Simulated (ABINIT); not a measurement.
**Beyond one shot: Be3N2 (P6_3/mmc)**

Wanted: G0W0 and self-consistent gaps of Be3N2 (P6_3/mmc), with the cost of the cycles.

Main program and level: ABINIT 10.8.3; LDA and many-body steps on it, plane waves.

## 1. The starting structure

It takes space group P6_3/mmc (No. 194, hexagonal). Conventional cell: a = 2.842 Å, b = 2.842 Å, c = 9.747 Å, α = 90.00°, β = 90.00°, γ = 120.00°. Be has 4 N at 1.67 to 1.81 Å nearest. Nearest to Be lie 3 N at 1.64 Å. Nearest to N lie 6 Be at 1.81 Å. N has 5 Be at 1.64 to 1.67 Å nearest. Farther neighbours and most contacts between anions are not listed.

The cell and positions are those that the Materials Project relaxed with its own functionals (PBE, PBE+U or r2SCAN), kept fixed.

## 2. Empty states on the mesh, 3×3×1 mesh, 125 bands

This step: ABINIT 10.8.3; DFT, LDA, plane waves, norm-conserving pseudopotentials.

The sums over transitions need many empty states on a uniform mesh; this step solves for them.

run.abi

```
acell 3*1.0 Angstrom
rprim 
  2.841679226310 0.000000000023 0.000000000000
  -1.420839613175 2.460966399380 0.000000000000
  0.000000000000 0.000000000000 9.746841010000
ntypat 2
znucl 4 7
natom 10
typat 1 1 1 1 1 1 2 2 2 2
xred 
  0.333333333333 0.666666666667 0.078485970000
  0.666666666667 0.333333333333 0.578485970000
  0.666666666667 0.333333333333 0.921514030000
  0.333333333333 0.666666666667 0.421514030000
  0.000000000000 0.000000000000 0.250000000000
  0.000000000000 0.000000000000 0.750000000000
  0.000000000000 0.000000000000 0.000000000000
  0.000000000000 0.000000000000 0.500000000000
  0.333333333333 0.666666666667 0.250000000000
  0.666666666667 0.333333333333 0.750000000000
pp_dirpath "pseudos"
pseudos "Be.upf, N.upf"
ecut 38
ngkpt 3 3 1
nshiftk 1
shiftk 0 0 0
kptopt 1
chksymbreak 0
iscf -2
irdden 1
istwfk *1
nband 125
nbdbuf 10
tolwfr 1e-09
nstep 60
prtvol 0
indata_prefix "in"
outdata_prefix "out"
tmpdata_prefix "tmp"
```

Command:

```bash
> OMP_NUM_THREADS=2 mpirun -n 3 abinit run.abi > log
```

Numbers of over 12 decimals in the logs are rounded to 6 here.

The log of the run:

```text
.Version 10.8.3 of ABINIT. v10.8.2 released Aug 2026.

 Symmetries : space group P6_3/m m c (#194); Bravais hP (primitive hexag.)
[... echo of the input left out ...]
== DATASET  1 ==================================================================
-   mpi_nproc: 3, omp_nthreads: 2 (-1 if OMP is not activated)

--- !DatasetInfo
iteration_state: {dtset: 1, }
dimensions: {natom: 10, nkpt: 3, mband: 125, nsppol: 1, nspinor: 1, nspden: 1, mpw: 5169, }
cutoff_energies: {ecut:  38.0, pawecutdg:  -1.0, }
[...]
2.41608    2.41608    2.44765    2.45539    2.48375    2.48375    2.49248    2.51900
   2.51900    2.52497    2.52497    2.53373    2.53449    2.56903    2.59103    2.62358
   2.62360    2.63178    2.63457    2.63514    2.65695
 prteigrs : prtvol=0 or 1, do not print more k-points.

== END DATASET(S) ==============================================================
================================================================================

 -outvars: echo values of variables after computation  --------
            nband         125
             nkpt           3
          spgroup         194
 [... the other variables as echoed above ...]

 Calculation completed.
```

Run time: 19 s. Hardware: 3 MPI ranks of INTEL XEON PLATINUM 8581C at 2.10GHz (Emerald Rapids), shared host; peak memory 0.29 GiB.

Numbers from this step:

```yaml
gap: 4.608 eV
k_of_the_valence_top: 0, 0, 0
k_of_the_conduction_bottom: 0.3333, 0, 0
least_direct_gap: 5.687 eV
k_points_computed: 3
lowest_point_of_the_top_converged_band_above_the_valence_top: 59.2019 eV
```

On this mesh the gap is 4.608 eV.

The density comes from a self-consistent run that is not shown.

## 3. Screening, 3×3×1 mesh, 115 bands, screening to 106.1 eV

The RPA dielectric matrix is built and inverted for each q.

This step: RPA screening on LDA, plane waves, norm-conserving pseudopotentials.

run.abi: that of step 2 with these lines changed.

```diff
@@ -28,10 +28,11 @@
 chksymbreak 0
-iscf -2
-irdden 1
 istwfk *1
-nband 125
-nbdbuf 10
-tolwfr 1e-09
-nstep 60
-prtvol 0
+occopt 1
+irdwfk 1
+optdriver 3
+nband 115
+ecuteps 3.9
+inclvkb 2
+awtr 1
+symchi 1
 indata_prefix "in"
```

Command:

```bash
> OMP_NUM_THREADS=1 mpirun -n 8 abinit run.abi > log
```

The log of the run:

```text
.Version 10.8.3 of ABINIT. v10.8.2 released Aug 2026.

 Symmetries : space group P6_3/m m c (#194); Bravais hP (primitive hexag.)
[... echo of the input left out ...]
== DATASET  1 ==================================================================
-   mpi_nproc: 8, omp_nthreads: 1 (-1 if OMP is not activated)

--- !DatasetInfo
iteration_state: {dtset: 1, }
dimensions: {natom: 10, nkpt: 3, mband: 115, nsppol: 1, nspinor: 1, nspden: 1, mpw: 5169, }
cutoff_energies: {ecut:  38.0, pawecutdg:  -1.0, }
electrons: {nelect:   4.40000000E+01, charge:   0.00000000E+00, occopt:   1.00000000E+00, tsmear:   1.00000000E-02, }

 SCREENING: Calculation of the susceptibility and dielectric matrices

 Based on a program developped by R.W. Godby, V. Olevano, G. Onida, and L. Reining.
 Incorporated in ABINIT by V. Olevano, G.-M. Rignanese, and M. Torrent.
.Using double precision arithmetic ; gwpc =  8

[... cell and pseudopotentials left out ...]
--------------------------------------------------------------------------------

 ==== K-mesh for the wavefunctions ====
 Number of points in the irreducible wedge :     3
[... list of points left out ...]
 Together with 24 symmetry operations and time-reversal symmetry
 yields     9 points in the full Brillouin Zone.

 ==== Q-mesh for the screening function ====
 Number of points in the irreducible wedge :     3
[... list of points left out ...]
 Together with 24 symmetry operations and time-reversal symmetry
 yields     9 points in the full Brillouin Zone.

 setmesh: FFT mesh size selected  =    18x   18x   72
          total number of points  =        23328

 vcoul_init : cutoff-mode = AUXILIARY_FUNCTION
 q-points for optical limit:   1
     1)      0.000010    0.000020    0.000030

- screening: taking advantage of time-reversal symmetry
- Maximum band index for partially occupied states nbvw = 22
- Remaining bands to be divided among processors   nbcw = 93
- Number of bands treated by each node ~11

 Number of electrons calculated from density =   44.0000; Expected =   44.0000
 average of density, n =  0.095656
 r_s =    1.3564
 omega_plasma =   29.8340 [eV]

 calculating chi0 at frequencies [eV] :
  1    0.000000E+00    0.000000E+00
  2    0.000000E+00    2.983399E+01

--------------------------------------------------------------------------------
  q-point number  1        q = ( 0.000000, 0.000000, 0.000000) [r.l.u.]
--------------------------------------------------------------------------------
[... chi0 elements left out ...]
 For q-point:  0.000010 0.000020 0.000030
  dielectric constant =   5.0664
  dielectric constant without local fields =   5.4850

  Average fulfillment of the sum rule on Im[epsilon] for q-point    1 :     69.48  [%]
[... wings left out ...]
  q-point number  2        q = ( 0.333333, 0.000000, 0.000000) [r.l.u.]
--------------------------------------------------------------------------------
[... chi0 elements left out ...]
  Average fulfillment of the sum rule on Im[epsilon] for q-point    2 :     66.96  [%]

 [... 1 further q-points ...]
```

It took 5.8 s on 8 MPI ranks; peak memory 1 GiB.

This step gave:

```
ε∞ with local fields, on this mesh, along the program's q direction : 5.066
the same without local fields                                       : 5.485
plasma frequency                                                    : 29.83 eV
plane waves in the screening matrix                                 : 191
```

Local fields lower ε∞ by 8 %. On a Γ-centred mesh this coarse the value itself is usually too large, while a short band sum pulls it down.

## 4. G0W0

The self-energy is evaluated for the states that the input lists, and the levels follow from it, in one-shot runs by the linearised quasiparticle equation.

This step: G0W0 on LDA, plane waves, norm-conserving pseudopotentials.

run.abi: that of step 3 with these lines changed.

```diff
@@ -31,8 +31,17 @@
 irdwfk 1
-optdriver 3
+optdriver 4
 nband 115
+gwcalctyp 0
+ecutsigx 38
+symsigma 1
+nkptgw 2
+kptgw 
+  0.0000000000 0.0000000000 0.0000000000
+  0.3333333333 0.0000000000 0.0000000000
+bdgw 
+  21 24
+  21 24
 ecuteps 3.9
-inclvkb 2
-awtr 1
-symchi 1
+irdscr 1
+ppmodel 1
 indata_prefix "in"
```

The log of the run:

```text
.Version 10.8.3 of ABINIT. v10.8.2 released Aug 2026.

 Symmetries : space group P6_3/m m c (#194); Bravais hP (primitive hexag.)
[... echo of the input left out ...]
== DATASET  1 ==================================================================
-   mpi_nproc: 8, omp_nthreads: 1 (-1 if OMP is not activated)

--- !DatasetInfo
iteration_state: {dtset: 1, }
dimensions: {natom: 10, nkpt: 3, mband: 115, nsppol: 1, nspinor: 1, nspden: 1, mpw: 5169, }
cutoff_energies: {ecut:  38.0, pawecutdg:  -1.0, }
electrons: {nelect:   4.40000000E+01, charge:   0.00000000E+00, occopt:   1.00000000E+00, tsmear:   1.00000000E-02, }

 SIGMA: Calculation of the GW corrections

 Based on a program developped by R.W. Godby, V. Olevano, G. Onida, and L. Reining.
 Incorporated in ABINIT by V. Olevano, G.-M. Rignanese, and M. Torrent.
.Using double precision arithmetic ; gwpc =  8

[... cell and pseudopotentials left out ...]
--------------------------------------------------------------------------------

 ==== K-mesh for the wavefunctions ====
 Number of points in the irreducible wedge :     3
[... list of points left out ...]
 Together with 24 symmetry operations and time-reversal symmetry
 yields     9 points in the full Brillouin Zone.

 ==== Q-mesh for screening function ====
 Number of points in the irreducible wedge :     3
[... list of points left out ...]
 Together with 24 symmetry operations and time-reversal symmetry
 yields     9 points in the full Brillouin Zone.

 vcoul_init : cutoff-mode = AUXILIARY_FUNCTION
 q-points for optical limit:   1
     1)      0.000010    0.000020    0.000030
 setmesh: FFT mesh size selected  =    25x   25x  108
          total number of points  =        67500

 Number of electrons calculated from density =   44.0000; Expected =   44.0000
 average of density, n =  0.095656
 r_s =    1.3564
 omega_plasma =   29.8340 [eV]

 === KS Band Gaps ===
  >>>> For spin  1
   Minimum direct gap =   5.6865 [eV], located at k-point      :   0.3333  0.0000  0.0000
   Fundamental gap    =   4.6081 [eV], Top of valence bands at :   0.0000  0.0000  0.0000
                                       Bottom of conduction at :   0.3333  0.0000  0.0000
 SIGMA fundamental parameters:
 PLASMON POLE MODEL  1
 number of plane-waves for SigmaX                 5169
 number of plane-waves for SigmaC and W            191
 number of plane-waves for wavefunctions          5169
 number of bands                                   115
 number of independent spin polarizations            1
 number of spinorial components                      1
 number of k-points in IBZ                           3
 number of q-points in IBZ                           3
 number of symmetry operations                      24
 number of k-points in BZ                            9
 number of q-points in BZ                            9
 number of frequencies for dSigma/dE                 9
 frequency step for dSigma/dE [eV]                0.25
 number of omega for Sigma on real axis              0
 max omega for Sigma on real axis  [eV]           0.00
 zcut for avoiding poles [eV]                     0.10

 EPSILON^-1 parameters (SCR file):
 dimension of the eps^-1 matrix on file            191
 dimension of the eps^-1 matrix used               191
 number of plane-waves for wavefunctions          5169
 number of bands                                   115
 number of q-points in IBZ                           3
 number of frequencies                               2
 number of real frequencies                          1
 number of imag frequencies                          1

 matrix elements of self-energy operator (all in [eV])

 Perturbative Calculation

--- !SelfEnergy_ee
iteration_state: {dtset: 1, }
kpoint     : [   0.000,    0.000,    0.000, ]
spin       : 1
KS_gap     :    6.249
QP_gap     :    7.810
Delta_QP_KS:    1.560
data: !SigmaeeData |
     Band     E0 <VxcDFT>   SigX SigC(E0)      Z dSigC/dE  Sig(E)    E-E0       E
       21   5.898 -17.644 -21.926   3.762   0.808  -0.238 -18.064  -0.421   5.478
       22   5.898 -17.644 -21.926   3.762   0.808  -0.238 -18.064  -0.421   5.478
       23  12.147 -13.850  -7.994  -4.472   0.823  -0.214 -12.710   1.140  13.287
       24  13.083 -14.241  -7.750  -4.799   0.820  -0.220 -12.853   1.387  14.470

--- !SelfEnergy_ee
iteration_state: {dtset: 1, }
kpoint     : [   0.333,    0.000,    0.000, ]
spin       : 1
KS_gap     :    5.686
QP_gap     :    7.366
Delta_QP_KS:    1.680
data: !SigmaeeData |
     Band     E0 <VxcDFT>   SigX SigC(E0)      Z dSigC/dE  Sig(E)    E-E0       E
       21   4.571 -16.549 -20.602   3.483   0.806  -0.241 -17.008  -0.459   4.112
       22   4.820 -17.033 -21.525   3.846   0.806  -0.241 -17.553  -0.520   4.299
       23  10.506 -12.122  -6.619  -4.119   0.838  -0.194 -10.962   1.159  11.666
       24  11.848 -12.247  -6.507  -4.273   0.837  -0.195 -11.020   1.227  13.075

== END DATASET(S) ==============================================================
================================================================================

 -outvars: echo values of variables after computation  --------
           etotal      0.0000000000E+00
            nband         115
             nkpt           3
          spgroup         194
 [... the other variables as echoed above ...]

 Calculation completed.
```

Wall time 3.6 s (8 MPI ranks); peak memory 0.98 GiB.

Numbers from this step:

* G0W0 gap on the points computed: 6.188 eV
* starting gap on the mesh: 4.608 eV
* k of the valence top: 0, 0, 0
* k of the conduction bottom: 0.3333, 0, 0
* Z at the valence top: 0.808
* Z at the conduction bottom: 0.838
* least direct G0W0 gap on the computed points: 7.367 eV

The gap on the mesh goes from 4.61 eV to 6.19 eV, a correction of +1.58 eV.

## 5. evGW0, cycle 1

This step: evGW0 on LDA, plane waves, norm-conserving pseudopotentials.

run.abi: that of step 4 with these lines changed.

```diff
@@ -33,6 +33,6 @@
 nband 115
-gwcalctyp 0
+gwcalctyp 10
 ecutsigx 38
 symsigma 1
-nkptgw 2
+nkptgw 3
 kptgw 
@@ -40,5 +40,7 @@
   0.3333333333 0.0000000000 0.0000000000
+  0.3333333333 0.3333333333 0.0000000000
 bdgw 
-  21 24
-  21 24
+  11 27
+  11 27
+  11 27
 ecuteps 3.9
```

The log of the run:

```text
.Version 10.8.3 of ABINIT. v10.8.2 released Aug 2026.

 Symmetries : space group P6_3/m m c (#194); Bravais hP (primitive hexag.)
[... echo of the input left out ...]
== DATASET  1 ==================================================================
-   mpi_nproc: 8, omp_nthreads: 1 (-1 if OMP is not activated)

--- !DatasetInfo
iteration_state: {dtset: 1, }
dimensions: {natom: 10, nkpt: 3, mband: 115, nsppol: 1, nspinor: 1, nspden: 1, mpw: 5169, }
cutoff_energies: {ecut:  38.0, pawecutdg:  -1.0, }
electrons: {nelect:   4.40000000E+01, charge:   0.00000000E+00, occopt:   1.00000000E+00, tsmear:   1.00000000E-02, }

 SIGMA: Calculation of the GW corrections

 Based on a program developped by R.W. Godby, V. Olevano, G. Onida, and L. Reining.
 Incorporated in ABINIT by V. Olevano, G.-M. Rignanese, and M. Torrent.
.Using double precision arithmetic ; gwpc =  8

[... cell and pseudopotentials left out ...]
--------------------------------------------------------------------------------

 ==== K-mesh for the wavefunctions ====
 Number of points in the irreducible wedge :     3
[... list of points left out ...]
 Together with 24 symmetry operations and time-reversal symmetry
 yields     9 points in the full Brillouin Zone.

 ==== Q-mesh for screening function ====
 Number of points in the irreducible wedge :     3
[... list of points left out ...]
 Together with 24 symmetry operations and time-reversal symmetry
 yields     9 points in the full Brillouin Zone.

 vcoul_init : cutoff-mode = AUXILIARY_FUNCTION
 q-points for optical limit:   1
     1)      0.000010    0.000020    0.000030
 setmesh: FFT mesh size selected  =    25x   25x  108
          total number of points  =        67500

 Number of electrons calculated from density =   44.0000; Expected =   44.0000
[...]
--- !SelfEnergy_ee
iteration_state: {dtset: 1, }
kpoint     : [   0.333,    0.000,    0.000, ]
spin       : 1
KS_gap     :    5.686
QP_gap     :    7.366
Delta_QP_KS:    1.680
data: !SigmaeeData |
     Band     E_DFT   <VxcDFT>   E(N-1)  <Hhartree>   SigX  SigC[E(N-1)]    Z     dSigC/dE  Sig[E(N)]  DeltaE  E(N)_pert E(N)_diago
[...]
--- !SelfEnergy_ee
iteration_state: {dtset: 1, }
kpoint     : [   0.333,    0.333,    0.000, ]
spin       : 1
KS_gap     :    5.798
QP_gap     :    7.506
Delta_QP_KS:    1.708
data: !SigmaeeData |
     Band     E_DFT   <VxcDFT>   E(N-1)  <Hhartree>   SigX  SigC[E(N-1)]    Z     dSigC/dE  Sig[E(N)]  DeltaE  E(N)_pert E(N)_diago
[...]
26    13.999   -12.888    13.999    26.887    -6.715    -4.471     0.833    -0.200   -11.469     1.419    15.418    15.702
       27    13.999   -12.888    13.999    26.887    -6.715    -4.471     0.833    -0.200   -11.469     1.419    15.418    15.702

 New Fermi energy :        3.172924E-01 Ha ,    8.633965E+00 eV

 === QP Band Gaps ===
  >>>> For spin  1
   Minimum direct gap =   7.7165 [eV], located at k-point      :   0.3333  0.0000  0.0000
   Fundamental gap    =   6.5132 [eV], Top of valence bands at :   0.0000  0.0000  0.0000
                                       Bottom of conduction at :   0.3333  0.0000  0.0000

 writing QP data on file : out_QPS

 Convergence of QP corrections
 >>>>> For spin  1 <<<<<
.  kptgw no:  1; Maximum DeltaE = (  -0.415   0.000) for band index: 17
.  kptgw no:  2; Maximum DeltaE = (  -0.681   0.003) for band index: 17
.  kptgw no:  3; Maximum DeltaE = (  -0.847   0.024) for band index: 16

== END DATASET(S) ==============================================================
================================================================================

 -outvars: echo values of variables after computation  --------
           etotal      0.0000000000E+00
            nband         115
             nkpt           3
          spgroup         194
 [... the other variables as echoed above ...]

 Calculation completed.
```

It took 8.9 s on 8 MPI ranks; peak memory 1.5 GiB.

This step gave:

- quasiparticle gap on the points computed: 6.514 eV
- gap of the density functional on the mesh: 4.608 eV
- k of the valence top: 0, 0, 0
- k of the conduction bottom: 0.3333, 0, 0
- Z at the valence top: 0.808
- Z at the conduction bottom: 0.838
- least direct quasiparticle gap on the computed points: 7.717 eV

Against G0W0 in ABINIT (3×3×1 mesh, 115 bands, screening to 106.1 eV, Godby-Needs plasmon pole), the gap moves by +0.326 eV. This first cycle still uses the starting levels; it takes the full correction, at all points of the mesh, and its linearised value is 6.188 eV.

## 6. evGW0, cycle 2

The corrected levels of the last cycle go back in.

run.abi: that of step 5 with these lines changed.

```diff
@@ -48,2 +48,3 @@
 ppmodel 1
+irdqps 1
 indata_prefix "in"
```

The log of the run:

```text
.Version 10.8.3 of ABINIT. v10.8.2 released Aug 2026.

 Symmetries : space group P6_3/m m c (#194); Bravais hP (primitive hexag.)
[... echo of the input left out ...]
== DATASET  1 ==================================================================
-   mpi_nproc: 8, omp_nthreads: 1 (-1 if OMP is not activated)

--- !DatasetInfo
iteration_state: {dtset: 1, }
dimensions: {natom: 10, nkpt: 3, mband: 115, nsppol: 1, nspinor: 1, nspden: 1, mpw: 5169, }
cutoff_energies: {ecut:  38.0, pawecutdg:  -1.0, }
[...]
Convergence of QP corrections
 >>>>> For spin  1 <<<<<
.  kptgw no:  1; Maximum DeltaE = (   0.001   0.000) for band index: 17
.  kptgw no:  2; Maximum DeltaE = (   0.040  -0.000) for band index: 17
.  kptgw no:  3; Maximum DeltaE = (   0.035  -0.000) for band index: 17

== END DATASET(S) ==============================================================
================================================================================

 -outvars: echo values of variables after computation  --------
           etotal      0.0000000000E+00
            nband         115
             nkpt           3
          spgroup         194
 [... the other variables as echoed above ...]

 Calculation completed.
```

Wall time 9.7 s (8 MPI ranks); peak memory 1.5 GiB.

Numbers from this step:

* quasiparticle gap on the points computed: 6.396 eV
* gap of the density functional on the mesh: 4.608 eV
* k of the valence top: 0, 0, 0
* k of the conduction bottom: 0.3333, 0, 0
* least direct quasiparticle gap on the computed points: 7.583 eV

Against the cycle before, the gap moves by −0.118 eV.

[end of part 1 of 3]

[Paths, hosts, dates, memory and timing lines, banners, echoed tables and standing remarks are left out of the program output.]

[Logs are printed without paths, hosts, clocks, repeated set-up lines and the standing remarks that a program may print on its own settings, such as how far it seeks lower states.]

[Runs of the session that timed out or met a known fault of the program may be left out.]

[Hosts, paths, dates, database ids (printed as entryN), source tags and the programs' standing remarks are cut or masked in the printed files.]

[G0W0 gaps are taken among the corrected bands and points alone; a level outside them can change the order at an edge.]

[Where the unnamed code stands beside ABINIT at settings called matched, ABINIT's density can come from a denser mesh and the files from another edition; pairs whose starting gaps differed by over 0.03 eV were left out, so agreement reads better than it is.]
